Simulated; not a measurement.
# Where Ga_i (6-fold void) puts its levels in the gap of AlGaN2 (P3m1), part 2 of 2

Aim: at which Fermi levels does Ga_i (6-fold void) in AlGaN2 (P3m1) change its charge? The model is a cell of 72 host atoms with 1 Ga put in.

Place-levels on PBEsol runs: charge-transition levels and formation energies with image-charge correction and potential alignment at the atomic sites.

So far: Starting point; The runs of each charge state; Levels against the band edges, PBEsol.

### 3. Levels against the band edges, PBEsol (continued)

Levels between the charges placed, in eV above the valence top:

```
        gap (eV)  (+3/+2)  (+2/+1)  (+1/0)
PBEsol      2.82     1.15     1.41    3.26
```

Corrections by state:

```
charge  moment (μB)  image terms and alignment (eV)  band filling (eV)                                ε used  over the lowest of its charge, as the program ranks them, band filling apart (eV)
    +3          0.0                           2.859                  -  principal values (9.11, 9.11, 10.27)                                                                              0.000
    +2          1.0                           1.445                  -  principal values (9.11, 9.11, 10.27)                                                                              0.000
    +1          0.0                           0.516                  -  principal values (9.11, 9.11, 10.27)                                                                              0.000
     0          1.0                           0.000                  -                                     -                                                                              0.000
```

The charged structures listed were also run neutral, and place-levels reads from each pair, by the potential or the spins, how wide the charge is by which they differ; that can be the carrier of either run.

```
charge  rms radius (Å)  spread where it is widest against the cell (Å)  wide from (Å)  reading
    +3             3.7                                            2.07           1.42     wide
    +2             3.6                                            1.98           1.42     wide
    +1             4.4                                            2.48           1.42     wide
```

The neutral runs of these pairs need not share the spin of the lowest neutral state, and very wide values only mean spread over the cell.

From the program's caveats on the states, each cut to its opening words:

- charge +3: it parts from the run at its places by a charge that spreads by about 2.1 Å along one vector (1.4 Å or more is wide), by its potential at epsilon [5.11, 5.11, [...]
- charge +3: its alignment with the host at atomic sites is doubtful: the mean over the far sites moves by -0.0575 eV from their farther parts to their nearer, more than [...]
- charge +3: its displacements don't fall off away from the defect: farther atoms stand 0.039 Å off the host's places
- charge +2 (1 μB): it parts from the run at its places by a charge that spreads by about 2 Å along one vector (1.4 Å or more is wide), by its potential at epsilon [5.11, 5.11, [...]
- charge +1: it parts from the run at its places by a charge that spreads by about 2.5 Å along one vector (1.4 Å or more is wide), by its potential at epsilon [5.11, 5.11, [...]

Chemical potentials of the elements' reference phases, run alike. Formation energies (elemental references), with the Fermi level at the valence top and at the conduction bottom (gap 2.82 eV):

```
charge  at valence top (eV)  at conduction bottom (eV)  correction included (eV)
    +3                 2.92                      11.37                      2.86
    +2                 4.07                       9.70                      1.45
    +1                 5.48                       8.29                      0.52
     0                 8.74                       8.74                      0.00
```

Fermi level (eV), lowest formation energy (eV) and a bar from the least value:
```
     0.00       2.92 
     0.26       3.69 ####
     0.51       4.46 #########
     0.77       5.22 #############
     1.02       5.99 #################
     1.28       6.62 #####################
     1.54       7.02 #######################
     1.79       7.27 ########################
     2.05       7.53 ##########################
     2.30       7.78 ###########################
     2.56       8.04 #############################
     2.82       8.29 ##############################
```

### 4. The same at the relaxations' own k-points

The relaxations' own energies give the levels at their sampling, for comparison.

The input, levels.relax_mesh.yaml:

```yaml
host:
  run: host.relax.run
  levels_from: { run: edges.relax.run }
states: [q0_M1.relax.run, qp1.relax.run, qp2_M1.relax.run, qp3.relax.run]
chemical_potentials:
  Ga:
    energy: -3743.200989
    dataset: "<sha256 of the dataset>"
```

Launch:

```
> dft place-levels levels.relax_mesh.yaml -- --threads 4 --pin off --max-ram 7536MiB
```

Log:

```text
(+3/+2) 1.209 eV above the valence edge, 1.606 eV under the conduction edge
(+2/+1) 1.450 eV above the valence edge, 1.365 eV under the conduction edge
(+1/0) 3.256 eV above the valence edge, in the conduction band
formation energy of charge +3: +2.890 eV with the Fermi level at the valence edge
formation energy of charge +2: +4.099 eV with the Fermi level at the valence edge
formation energy of charge +1: +5.550 eV with the Fermi level at the valence edge
formation energy of charge 0: +8.805 eV with the Fermi level at the valence edge
  edges by pbesol of host.levels_from (edges.relax.run), its mesh sampled to repeats of 30.58 Å (the valence edge +0.271 eV and the conduction edge -1.335 eV from those of the host's own run), gap 2.815 eV; the host is sampled to repeats of 13.89 Å
[... the lines on each state left out ...]
```

The job ended after 0.19 s (4 threads of Arm Neoverse V1, shared host).

Levels between neighbouring charges, in eV above the valence top:

```
                        gap (eV)  (+3/+2)  (+2/+1)  (+1/0)
one point at (¼, ¼, ¼)      2.82     1.21     1.45    3.26
  a 2×2×2 shifted mesh      2.82     1.15     1.41    3.26
```

Going from one point at (¼, ¼, ¼) to a 2×2×2 shifted mesh moves the levels that carry no band-filling term by up to 0.06 eV and formation energies against the elements by up to 0.07 eV.

### 5. Summary of results

| Item | Value |
| --- | --- |
| gap of the host | 2.82 eV (PBEsol) |
| level (plus 3/plus 2) | 1.15 eV above the valence top |
| level (plus 2/plus 1) | 1.41 eV above the valence top |
| level (plus 1/0) | 3.26 eV above the valence top, past the conduction bottom |
| lowest of the charges placed, just above the valence top (0.02 eV) | +3 |
| lowest of the charges placed, just below the conduction bottom (0.02 eV) | +1 |
| lowest formation energy at mid-gap of the charges run, elemental references | 6.88 eV |

**Reading.** Of the charges placed (0, +1, +2 and +3), the lowest changes at 1.15 eV (+3/+2) and 1.41 eV (+2/+1) above the valence top, in a gap of 2.82 eV. (+3/+2) lies nearer to a band edge than the share of the finite-size correction in it (1.41 eV), and that correction holds for a localised charge alone. Charges above +3 and below 0 were not placed, so these runs say nothing of levels that involve them. States placed: +3 at 0 μB; +2 at 1 μB; +1 at 0 μB; 0 at 1 μB. Other spin states or structures, where not listed, weren't placed. Corrections reach 2.9 eV, so the cell is small for these charges and their levels are rough. At charge 0 the atom put in ends up to 0.8 Å from its starting place, so the name tells the start alone and the levels can join different sites. Going from one point at (¼, ¼, ¼) to a 2×2×2 shifted mesh moves the levels that carry no band-filling term by up to 0.06 eV and formation energies against the elements by up to 0.07 eV. The program doubts the alignment of potentials for at least one state, a sign that the cell is small. Limits: PBEsol makes the gap too small and tends to spread out bound carriers; where a gas molecule sets a chemical potential or the host's formation energy, its binding is uncorrected.

[Logs are printed without paths, hosts, clocks, repeated set-up lines and the standing remarks that a program may print on its own settings, such as how far it seeks lower states.]

[Hosts, paths, dates, database ids (printed as entryN), source tags and the programs' standing remarks are cut or masked in the printed files.]

[Where a table of states has a column of steps, it counts the stored structures, which are thinned; the runs took as many ionic steps or more.]

[A defect's name tells the site on which it was built; relaxed atoms can leave that site.]

[For some hosts the program warned that the k-mesh of the response run may be too coarse for force constants and the static dielectric constant; such warnings are not shown here.]
